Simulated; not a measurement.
**Relaxing glassy Ba4.1Hf30.6O65.3 (121 atoms)**

The cell holds 121 atoms: 5 Ba, 37 Hf and 79 O. Its edges and angles: a = 11.723 Å, b = 11.617 Å, c = 11.655 Å, α = 88.0°, β = 89.5°, γ = 88.6°. 121 atoms (5 Ba, 37 Zr, 79 O) placed at random at 5.15 g/cm^3, melted at 4500 K for 20 ps at fixed volume with the Morse and Coulomb pair potential with partial charges (Pedone, Malavasi, Menziani, Cormack and Segre, J. Phys. Chem. B 110, 11780 (2006)). Quenched from 4500 K to 300 K at 20 K/ps and fixed volume, held 20 ps at zero pressure. Then Zr was replaced by Hf (the potential has no terms for the new elements, so the cell is a start for a DFT relaxation).; then relaxed.

```
method                                           : Kohn-Sham DFT, r2SCAN, PAW (set soft_2), plane waves
program                                          : unnamed code
settings of one run                              : cutoff 500 eV, 1×1×1 k-mesh, fixed occupations, threads 4, repeats 1×1×1
cost                                             : 3 runs, 13 min in all on 4 threads of Intel Xeon Platinum 8375C at 2.90GHz (Ice Lake), shared host (the runs of this entry)
notes                                            : One k-point samples the zone, so gaps and level spacings can miss the band edges. The program’s warnings: gemm arenas ram narrowed. Filled and empty levels are parted by 4.22 eV (at Γ alone); a semilocal functional tends to put such gaps too low. In a disordered cell it changes from sample to sample, and tail or defect levels can set it. Only the Γ point is sampled, in a cell whose shortest periodic width is 12 Å. The levels lack spin–orbit coupling, which is large for the heavy elements here.
energy change in the relaxation                  : -67.31 meV/atom
r.m.s. displacement                              : 0.176 Å
largest displacement                             : 0.415 Å
free energy per atom                             : -5430.5267 eV/atom
pressure                                         : 0.01271 GPa
r.m.s. force component                           : 0.00466 eV/Å
spacing of highest filled and lowest empty level : 4.218 eV
wall time of the 3 DFT runs                      : 13 min
```

Relaxation lowers the energy by 67.3 meV/atom and moves atoms by 0.18 Å r.m.s.; the r.m.s. force component goes from 0.68 to 0.0047 eV/Å. Displacements are taken in the final cell, so they leave out its strain. By the final cutoffs 4 of 266 bonded pairs parted and 10 joined. The cell shrank by 4.6 % in volume.

[Logs are printed without paths, hosts, clocks, repeated set-up lines and the standing remarks that a program may print on its own settings, such as how far it seeks lower states.]

[Hosts, paths, dates, database ids (printed as entryN), source tags and the programs' standing remarks are cut or masked in the printed files.]
